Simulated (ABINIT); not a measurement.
# WN2 (P-6m2): a self-consistent loop beyond G0W0, cycle by cycle, part 2 of 3

Wanted: G0W0 and self-consistent gaps of WN2 (P-6m2), with the cost of the cycles.

ABINIT 10.8.3; LDA and many-body steps on it, plane waves. Known limits of the many-body steps: not at the basis limit; no spin-orbit coupling; coarse k mesh.

So far. Step 4 (G0W0): The gap on the mesh goes from 1.26 eV to 1.80 eV, a correction of +0.54 eV. Step 5 (QSGW, cycle 1): Against G0W0 in ABINIT (3×3×4 mesh, 23 bands, screening to 87.1 eV, Godby-Needs plasmon pole), the gap moves by +0.098 eV.

## 6. Screening, 3×3×4 mesh, 23 bands, screening to 87.1 eV

This step: RPA screening on LDA, plane waves, norm-conserving pseudopotentials.

run.abi reads:

```
acell 3*1.0 Angstrom
rprim 
  2.916411721865 -0.000000000017 0.000000000000
  -1.458205860918 2.525686639039 0.000000000000
  0.000000000000 0.000000000000 3.901108730000
ntypat 2
znucl 74 7
natom 3
typat 1 2 2
xred 
  0.666666666667 0.333333333333 0.500000000000
  0.000000000000 -0.000000000000 0.818249040000
  0.000000000000 -0.000000000000 0.181750960000
pp_dirpath "pseudos"
pseudos "W.upf, N.upf"
ecut 36
ngkpt 3 3 4
nshiftk 1
shiftk 0 0 0
kptopt 1
chksymbreak 0
istwfk *1
occopt 1
irdwfk 1
optdriver 3
nband 23
ecuteps 3.2
inclvkb 2
awtr 1
symchi 1
gwcalctyp 28
mbpt_sciss 0.870 eV
nqptdm 1
qptdm 
  0 0 0
indata_prefix "in"
outdata_prefix "out"
tmpdata_prefix "tmp"
```

On the command line:

```
$ OMP_NUM_THREADS=1 mpirun -n 4 abinit run.abi > log
```

Log:

```text
.Version 10.8.3 of ABINIT. v10.8.2 released Aug 2026.

 Symmetries : space group P-6 m 2 (#187); Bravais hP (primitive hexag.)
[... echo of the input left out ...]
== DATASET  1 ==================================================================
-   mpi_nproc: 4, omp_nthreads: 1 (-1 if OMP is not activated)

--- !DatasetInfo
iteration_state: {dtset: 1, }
dimensions: {natom: 3, nkpt: 9, mband: 23, nsppol: 1, nspinor: 1, nspden: 1, mpw: 2041, }
cutoff_energies: {ecut:  36.0, pawecutdg:  -1.0, }
electrons: {nelect:   2.40000000E+01, charge:   0.00000000E+00, occopt:   1.00000000E+00, tsmear:   1.00000000E-02, }

 SCREENING: Calculation of the susceptibility and dielectric matrices

 Based on a program developped by R.W. Godby, V. Olevano, G. Onida, and L. Reining.
 Incorporated in ABINIT by V. Olevano, G.-M. Rignanese, and M. Torrent.
.Using double precision arithmetic ; gwpc =  8

[... cell and pseudopotentials left out ...]
--------------------------------------------------------------------------------

 ==== K-mesh for the wavefunctions ====
 Number of points in the irreducible wedge :     9
[... list of points left out ...]
 Together with 12 symmetry operations and time-reversal symmetry
 yields    36 points in the full Brillouin Zone.

 ==== Q-mesh for the screening function ====
 Number of points in the irreducible wedge :     9
[... list of points left out ...]
 Together with 12 symmetry operations and time-reversal symmetry
 yields    36 points in the full Brillouin Zone.

 setmesh: FFT mesh size selected  =    18x   18x   25
          total number of points  =         8100

 vcoul_init : cutoff-mode = AUXILIARY_FUNCTION
 q-points for optical limit:   1
     1)      0.000010    0.000020    0.000030

 Dielectric matrix will be calculated only for some
 selected q points provided by the user through the input variables
 nqptdm and qptdm

- screening: taking advantage of time-reversal symmetry
- Maximum band index for partially occupied states nbvw = 12
- Remaining bands to be divided among processors   nbcw = 11
- Number of bands treated by each node ~2

 rdqps: reading QP wavefunctions of the previous step
        looking for file in_QPS
 file not found, 1st iteration initialized with KS eigenelements

 screening : performing a first self-consistency
 update of the energies in W by a scissor operator
 applying a scissor operator of [eV] :   0.870

 Number of electrons calculated from density =   24.0000; Expected =   24.0000
 average of density, n =  0.123765
 r_s =    1.2448
 omega_plasma =   33.9355 [eV]

 calculating chi0 at frequencies [eV] :
  1    0.000000E+00    0.000000E+00
  2    0.000000E+00    3.393554E+01

--------------------------------------------------------------------------------
  q-point number  1        q = ( 0.000000, 0.000000, 0.000000) [r.l.u.]
--------------------------------------------------------------------------------
[... chi0 elements left out ...]
 For q-point:  0.000010 0.000020 0.000030
  dielectric constant =  14.2139
  dielectric constant without local fields =  15.0395

  Average fulfillment of the sum rule on Im[epsilon] for q-point    1 :     27.67  [%]
[... wings left out ...]
== END DATASET(S) ==============================================================
================================================================================

 -outvars: echo values of variables after computation  --------
           etotal      0.0000000000E+00
            nband          23
             nkpt           9
          spgroup         187
 [... the other variables as echoed above ...]

 Calculation completed.
```

Elapsed: 2.7 s, on 4 MPI ranks of Arm Neoverse V1, shared host; peak memory 0.1 GiB; 11 s of CPU time.

Numbers from this step:

| Quantity | Value |
| --- | --- |
| ε∞ with local fields, on this mesh, along the program's q direction | 14.21 |
| the same without local fields | 15.04 |
| plasma frequency | 33.94 eV |
| plane waves in the screening matrix | 53 |

This screening uses the functional's bands under a rigid shift, the mean opening of the cycle before.

## 7. Screening, 3×3×4 mesh, 23 bands, screening to 87.1 eV

This step: RPA screening on LDA from quasiparticle energies and orbitals, plane waves, norm-conserving pseudopotentials.

run.abi, as its differences from that of step 6:

```diff
@@ -30,7 +30,14 @@
 symchi 1
+irdqps 1
 gwcalctyp 28
-mbpt_sciss 0.870 eV
-nqptdm 1
+nqptdm 8
 qptdm 
-  0 0 0
+  0.3333333333 0.0000000000 0.0000000000
+  0.3333333333 0.3333333333 0.0000000000
+  0.0000000000 0.0000000000 0.2500000000
+  0.3333333333 0.0000000000 0.2500000000
+  0.3333333333 0.3333333333 0.2500000000
+  0.0000000000 0.0000000000 0.5000000000
+  0.3333333333 0.0000000000 0.5000000000
+  0.3333333333 0.3333333333 0.5000000000
 indata_prefix "in"
```

mrgscr.stdin reads:

```
2
merged
q0_SCR
out_SCR
1
```

On the command line:

```
$ OMP_NUM_THREADS=1 mpirun -n 4 abinit run.abi > log; mrgscr < mrgscr.stdin
```

Log:

```text
.Version 10.8.3 of ABINIT. v10.8.2 released Aug 2026.

 Symmetries : space group P-6 m 2 (#187); Bravais hP (primitive hexag.)
[... echo of the input left out ...]
== DATASET  1 ==================================================================
-   mpi_nproc: 4, omp_nthreads: 1 (-1 if OMP is not activated)

--- !DatasetInfo
iteration_state: {dtset: 1, }
dimensions: {natom: 3, nkpt: 9, mband: 23, nsppol: 1, nspinor: 1, nspden: 1, mpw: 2041, }
cutoff_energies: {ecut:  36.0, pawecutdg:  -1.0, }
[...]
q-point number  1        q = ( 0.333333, 0.000000, 0.000000) [r.l.u.]
--------------------------------------------------------------------------------
[... chi0 elements left out ...]
  Average fulfillment of the sum rule on Im[epsilon] for q-point    2 :     46.99  [%]

--------------------------------------------------------------------------------
  q-point number  2        q = ( 0.333333, 0.333333, 0.000000) [r.l.u.]
--------------------------------------------------------------------------------
[... chi0 elements left out ...]
  Average fulfillment of the sum rule on Im[epsilon] for q-point    3 :     36.12  [%]

 [... 6 further q-points ...]
```

It took 2.9 s on 4 MPI ranks; peak memory 0.09 GiB.

This step gave:

- plasma frequency: 33.94 eV
- plane waves in the screening matrix: 53

This screening reads the quasiparticle levels of the cycle before.

## 8. QSGW, cycle 2

The corrected levels of the last cycle go back in.

This step: QSGW on LDA, plane waves, norm-conserving pseudopotentials.

run.abi, as its differences from that of step 7:

```diff
@@ -24,12 +24,10 @@
 irdwfk 1
-optdriver 3
+optdriver 4
 nband 23
-ecuteps 3.2
-inclvkb 2
-awtr 1
-symchi 1
-irdqps 1
 gwcalctyp 28
-nqptdm 8
-qptdm 
+ecutsigx 36
+symsigma 0
+nkptgw 9
+kptgw 
+  0.0000000000 0.0000000000 0.0000000000
   0.3333333333 0.0000000000 0.0000000000
@@ -42,2 +40,17 @@
   0.3333333333 0.3333333333 0.5000000000
+bdgw 
+  6 18
+  6 18
+  6 18
+  6 18
+  6 18
+  6 18
+  6 18
+  6 18
+  6 18
+ecuteps 3.2
+irdscr 1
+ppmodel 1
+irdqps 1
+rhoqpmix 0.3
 indata_prefix "in"
```

On the command line:

```
$ OMP_NUM_THREADS=1 mpirun -n 4 abinit run.abi > log
```

Log:

```text
.Version 10.8.3 of ABINIT. v10.8.2 released Aug 2026.

 Symmetries : space group P-6 m 2 (#187); Bravais hP (primitive hexag.)
[... echo of the input left out ...]
== DATASET  1 ==================================================================
-   mpi_nproc: 4, omp_nthreads: 1 (-1 if OMP is not activated)

--- !DatasetInfo
iteration_state: {dtset: 1, }
dimensions: {natom: 3, nkpt: 9, mband: 23, nsppol: 1, nspinor: 1, nspden: 1, mpw: 2041, }
cutoff_energies: {ecut:  36.0, pawecutdg:  -1.0, }
[...]
.  kptgw no:  3; Maximum DeltaE = (  -0.103   0.000) for band index: 13
[...]
.  kptgw no:  8; Maximum DeltaE = (  -0.026   0.000) for band index:  1
.  kptgw no:  9; Maximum DeltaE = (  -0.016  -0.000) for band index: 13

== END DATASET(S) ==============================================================
================================================================================

 -outvars: echo values of variables after computation  --------
           etotal      0.0000000000E+00
            nband          23
             nkpt           9
          spgroup         187
 [... the other variables as echoed above ...]

 Calculation completed.
```

Wall time 11 s (4 MPI ranks); peak memory 0.54 GiB.

Numbers from this step:

* quasiparticle gap on the mesh: 1.906 eV
* gap of the density functional on the mesh: 1.260 eV
* k of the valence top: 0.3333, 0.3333, 0.5
* k of the conduction bottom: 0.3333, 0.3333, 0
* least direct quasiparticle gap on the computed points: 2.221 eV

Against the cycle before, the gap moves by +0.006 eV.

## 9. Screening, 3×3×4 mesh, 23 bands, screening to 87.1 eV

This step: RPA screening on LDA, plane waves, norm-conserving pseudopotentials.

run.abi reads:

```
acell 3*1.0 Angstrom
rprim 
  2.916411721865 -0.000000000017 0.000000000000
  -1.458205860918 2.525686639039 0.000000000000
  0.000000000000 0.000000000000 3.901108730000
ntypat 2
znucl 74 7
natom 3
typat 1 2 2
xred 
  0.666666666667 0.333333333333 0.500000000000
  0.000000000000 -0.000000000000 0.818249040000
  0.000000000000 -0.000000000000 0.181750960000
pp_dirpath "pseudos"
pseudos "W.upf, N.upf"
ecut 36
ngkpt 3 3 4
nshiftk 1
shiftk 0 0 0
kptopt 1
chksymbreak 0
istwfk *1
occopt 1
irdwfk 1
optdriver 3
nband 23
ecuteps 3.2
inclvkb 2
awtr 1
symchi 1
gwcalctyp 28
mbpt_sciss 0.902 eV
nqptdm 1
qptdm 
  0 0 0
indata_prefix "in"
outdata_prefix "out"
tmpdata_prefix "tmp"
```

Log:

```text
.Version 10.8.3 of ABINIT. v10.8.2 released Aug 2026.

 Symmetries : space group P-6 m 2 (#187); Bravais hP (primitive hexag.)
[... echo of the input left out ...]
== DATASET  1 ==================================================================
-   mpi_nproc: 4, omp_nthreads: 1 (-1 if OMP is not activated)

--- !DatasetInfo
iteration_state: {dtset: 1, }
dimensions: {natom: 3, nkpt: 9, mband: 23, nsppol: 1, nspinor: 1, nspden: 1, mpw: 2041, }
cutoff_energies: {ecut:  36.0, pawecutdg:  -1.0, }
[...]
[... chi0 elements left out ...]
 For q-point:  0.000010 0.000020 0.000030
  dielectric constant =  14.1295
  dielectric constant without local fields =  14.9448

  Average fulfillment of the sum rule on Im[epsilon] for q-point    1 :     27.71  [%]
[... wings left out ...]
== END DATASET(S) ==============================================================
================================================================================

 -outvars: echo values of variables after computation  --------
           etotal      0.0000000000E+00
            nband          23
             nkpt           9
          spgroup         187
 [... the other variables as echoed above ...]

 Calculation completed.
```

The job ended after 2.7 s (4 MPI ranks; peak memory 0.1 GiB; 11 s of CPU time).

This step gave:

| Item | Value |
| --- | --- |
| ε∞ with local fields, on this mesh, along the program's q direction | 14.13 |
| the same without local fields | 14.94 |
| plasma frequency | 33.94 eV |
| plane waves in the screening matrix | 53 |

This screening uses the functional's bands under a rigid shift, the mean opening of the cycle before.

## 10. Screening, 3×3×4 mesh, 23 bands, screening to 87.1 eV

This step: RPA screening on LDA from quasiparticle energies and orbitals, plane waves, norm-conserving pseudopotentials.

run.abi, as its differences from that of step 9:

```diff
@@ -30,7 +30,14 @@
 symchi 1
+irdqps 1
 gwcalctyp 28
-mbpt_sciss 0.902 eV
-nqptdm 1
+nqptdm 8
 qptdm 
-  0 0 0
+  0.3333333333 0.0000000000 0.0000000000
+  0.3333333333 0.3333333333 0.0000000000
+  0.0000000000 0.0000000000 0.2500000000
+  0.3333333333 0.0000000000 0.2500000000
+  0.3333333333 0.3333333333 0.2500000000
+  0.0000000000 0.0000000000 0.5000000000
+  0.3333333333 0.0000000000 0.5000000000
+  0.3333333333 0.3333333333 0.5000000000
 indata_prefix "in"
```

mrgscr.stdin is that of step 7.

On the command line:

```
$ OMP_NUM_THREADS=1 mpirun -n 4 abinit run.abi > log; mrgscr < mrgscr.stdin
```

Log:

```text
.Version 10.8.3 of ABINIT. v10.8.2 released Aug 2026.

 Symmetries : space group P-6 m 2 (#187); Bravais hP (primitive hexag.)
[... echo of the input left out ...]
== DATASET  1 ==================================================================
-   mpi_nproc: 4, omp_nthreads: 1 (-1 if OMP is not activated)

--- !DatasetInfo
iteration_state: {dtset: 1, }
dimensions: {natom: 3, nkpt: 9, mband: 23, nsppol: 1, nspinor: 1, nspden: 1, mpw: 2041, }
cutoff_energies: {ecut:  36.0, pawecutdg:  -1.0, }
[...]
q-point number  1        q = ( 0.333333, 0.000000, 0.000000) [r.l.u.]
--------------------------------------------------------------------------------
[... chi0 elements left out ...]
  Average fulfillment of the sum rule on Im[epsilon] for q-point    2 :     47.11  [%]

--------------------------------------------------------------------------------
  q-point number  2        q = ( 0.333333, 0.333333, 0.000000) [r.l.u.]
--------------------------------------------------------------------------------
[... chi0 elements left out ...]
  Average fulfillment of the sum rule on Im[epsilon] for q-point    3 :     36.19  [%]

 [... 6 further q-points ...]
```

Elapsed: 3 s, on 4 MPI ranks; peak memory 0.08 GiB; 12 s of CPU time.

This step gave:

```yaml
plasma_frequency: 33.94 eV
plane_waves_in_the_screening_matrix: 53
```

This screening reads the quasiparticle levels of the cycle before.

## 11. QSGW, cycle 3

This step: QSGW on LDA, plane waves, norm-conserving pseudopotentials.

run.abi, as its differences from that of step 10:

```diff
@@ -24,12 +24,10 @@
 irdwfk 1
-optdriver 3
+optdriver 4
 nband 23
-ecuteps 3.2
-inclvkb 2
-awtr 1
-symchi 1
-irdqps 1
 gwcalctyp 28
-nqptdm 8
-qptdm 
+ecutsigx 36
+symsigma 0
+nkptgw 9
+kptgw 
+  0.0000000000 0.0000000000 0.0000000000
   0.3333333333 0.0000000000 0.0000000000
@@ -42,2 +40,17 @@
   0.3333333333 0.3333333333 0.5000000000
+bdgw 
+  6 18
+  6 18
+  6 18
+  6 18
+  6 18
+  6 18
+  6 18
+  6 18
+  6 18
+ecuteps 3.2
+irdscr 1
+ppmodel 1
+irdqps 1
+rhoqpmix 0.3
 indata_prefix "in"
```

On the command line:

```
$ OMP_NUM_THREADS=1 mpirun -n 4 abinit run.abi > log
```

Log:

```text
.Version 10.8.3 of ABINIT. v10.8.2 released Aug 2026.

 Symmetries : space group P-6 m 2 (#187); Bravais hP (primitive hexag.)
[... echo of the input left out ...]
== DATASET  1 ==================================================================
-   mpi_nproc: 4, omp_nthreads: 1 (-1 if OMP is not activated)

--- !DatasetInfo
iteration_state: {dtset: 1, }
dimensions: {natom: 3, nkpt: 9, mband: 23, nsppol: 1, nspinor: 1, nspden: 1, mpw: 2041, }
cutoff_energies: {ecut:  36.0, pawecutdg:  -1.0, }
[...]
.  kptgw no:  3; Maximum DeltaE = (   0.075  -0.000) for band index: 12
[...]
.  kptgw no:  8; Maximum DeltaE = (  -0.052   0.000) for band index:  1
.  kptgw no:  9; Maximum DeltaE = (  -0.017  -0.000) for band index: 13

== END DATASET(S) ==============================================================
================================================================================

 -outvars: echo values of variables after computation  --------
           etotal      0.0000000000E+00
            nband          23
             nkpt           9
          spgroup         187
 [... the other variables as echoed above ...]

 Calculation completed.
```

Elapsed: 11 s, on 4 MPI ranks; peak memory 0.54 GiB; 46 s of CPU time.

This step gave:

- quasiparticle gap on the mesh: 1.852 eV
- gap of the density functional on the mesh: 1.260 eV
- k of the valence top: 0.3333, 0.3333, 0.5
- k of the conduction bottom: 0.3333, 0.3333, 0
- least direct quasiparticle gap on the computed points: 2.218 eV

Against the cycle before, the gap moves by −0.054 eV.

## 12. Screening, 3×3×4 mesh, 23 bands, screening to 87.1 eV

This step: RPA screening on LDA, plane waves, norm-conserving pseudopotentials.

run.abi reads:

```
acell 3*1.0 Angstrom
rprim 
  2.916411721865 -0.000000000017 0.000000000000
  -1.458205860918 2.525686639039 0.000000000000
  0.000000000000 0.000000000000 3.901108730000
ntypat 2
znucl 74 7
natom 3
typat 1 2 2
xred 
  0.666666666667 0.333333333333 0.500000000000
  0.000000000000 -0.000000000000 0.818249040000
  0.000000000000 -0.000000000000 0.181750960000
pp_dirpath "pseudos"
pseudos "W.upf, N.upf"
ecut 36
ngkpt 3 3 4
nshiftk 1
shiftk 0 0 0
kptopt 1
chksymbreak 0
istwfk *1
occopt 1
irdwfk 1
optdriver 3
nband 23
ecuteps 3.2
inclvkb 2
awtr 1
symchi 1
gwcalctyp 28
mbpt_sciss 0.889 eV
nqptdm 1
qptdm 
  0 0 0
indata_prefix "in"
outdata_prefix "out"
tmpdata_prefix "tmp"
```

Log:

```text
.Version 10.8.3 of ABINIT. v10.8.2 released Aug 2026.

 Symmetries : space group P-6 m 2 (#187); Bravais hP (primitive hexag.)
[... echo of the input left out ...]
== DATASET  1 ==================================================================
-   mpi_nproc: 4, omp_nthreads: 1 (-1 if OMP is not activated)

--- !DatasetInfo
iteration_state: {dtset: 1, }
dimensions: {natom: 3, nkpt: 9, mband: 23, nsppol: 1, nspinor: 1, nspden: 1, mpw: 2041, }
cutoff_energies: {ecut:  36.0, pawecutdg:  -1.0, }
[...]
[... chi0 elements left out ...]
 For q-point:  0.000010 0.000020 0.000030
  dielectric constant =  14.1636
  dielectric constant without local fields =  14.9831

  Average fulfillment of the sum rule on Im[epsilon] for q-point    1 :     27.69  [%]
[... wings left out ...]
== END DATASET(S) ==============================================================
================================================================================

 -outvars: echo values of variables after computation  --------
           etotal      0.0000000000E+00
            nband          23
             nkpt           9
          spgroup         187
 [... the other variables as echoed above ...]

 Calculation completed.
```

Run time: 2.7 s. Hardware: 4 MPI ranks; peak memory 0.1 GiB.

Numbers from this step:

```yaml
eps_infinity_with_local_fields_on_this_mesh_along_the_program_s_q_direction: 14.16
the_same_without_local_fields: 14.98
plasma_frequency: 33.94 eV
plane_waves_in_the_screening_matrix: 53
```

This screening uses the functional's bands under a rigid shift, the mean opening of the cycle before.

## 13. Screening, 3×3×4 mesh, 23 bands, screening to 87.1 eV

This step: RPA screening on LDA from quasiparticle energies and orbitals, plane waves, norm-conserving pseudopotentials.

run.abi, as its differences from that of step 12:

```diff
@@ -30,7 +30,14 @@
 symchi 1
+irdqps 1
 gwcalctyp 28
-mbpt_sciss 0.889 eV
-nqptdm 1
+nqptdm 8
 qptdm 
-  0 0 0
+  0.3333333333 0.0000000000 0.0000000000
+  0.3333333333 0.3333333333 0.0000000000
+  0.0000000000 0.0000000000 0.2500000000
+  0.3333333333 0.0000000000 0.2500000000
+  0.3333333333 0.3333333333 0.2500000000
+  0.0000000000 0.0000000000 0.5000000000
+  0.3333333333 0.0000000000 0.5000000000
+  0.3333333333 0.3333333333 0.5000000000
 indata_prefix "in"
```

mrgscr.stdin is that of step 10.

On the command line:

```
$ OMP_NUM_THREADS=1 mpirun -n 4 abinit run.abi > log; mrgscr < mrgscr.stdin
```

Log:

```text
.Version 10.8.3 of ABINIT. v10.8.2 released Aug 2026.

 Symmetries : space group P-6 m 2 (#187); Bravais hP (primitive hexag.)
[... echo of the input left out ...]
== DATASET  1 ==================================================================
-   mpi_nproc: 4, omp_nthreads: 1 (-1 if OMP is not activated)

--- !DatasetInfo
iteration_state: {dtset: 1, }
dimensions: {natom: 3, nkpt: 9, mband: 23, nsppol: 1, nspinor: 1, nspden: 1, mpw: 2041, }
cutoff_energies: {ecut:  36.0, pawecutdg:  -1.0, }
[...]
q-point number  1        q = ( 0.333333, 0.000000, 0.000000) [r.l.u.]
--------------------------------------------------------------------------------
[... chi0 elements left out ...]
  Average fulfillment of the sum rule on Im[epsilon] for q-point    2 :     47.13  [%]

--------------------------------------------------------------------------------
  q-point number  2        q = ( 0.333333, 0.333333, 0.000000) [r.l.u.]
--------------------------------------------------------------------------------
[... chi0 elements left out ...]
  Average fulfillment of the sum rule on Im[epsilon] for q-point    3 :     36.17  [%]

 [... 6 further q-points ...]
```

Run time: 3 s. Hardware: 4 MPI ranks; peak memory 0.09 GiB.

This step gave:

| Quantity | Value |
| --- | --- |
| plasma frequency | 33.94 eV |
| plane waves in the screening matrix | 53 |

This screening reads the quasiparticle levels of the cycle before.

[end of part 2 of 3]

[Paths, hosts, dates, memory and timing lines, banners, echoed tables and standing remarks are left out of the program output.]

[Logs are printed without paths, hosts, clocks, repeated set-up lines and the standing remarks that a program may print on its own settings, such as how far it seeks lower states.]

[Runs of the session that timed out or met a known fault of the program may be left out.]

[Hosts, paths, dates, database ids (printed as entryN), source tags and the programs' standing remarks are cut or masked in the printed files.]

[G0W0 gaps are taken among the corrected bands and points alone; a level outside them can change the order at an edge.]

[Where the unnamed code stands beside ABINIT at settings called matched, ABINIT's density can come from a denser mesh and the files from another edition; pairs whose starting gaps differed by over 0.03 eV were left out, so agreement reads better than it is.]
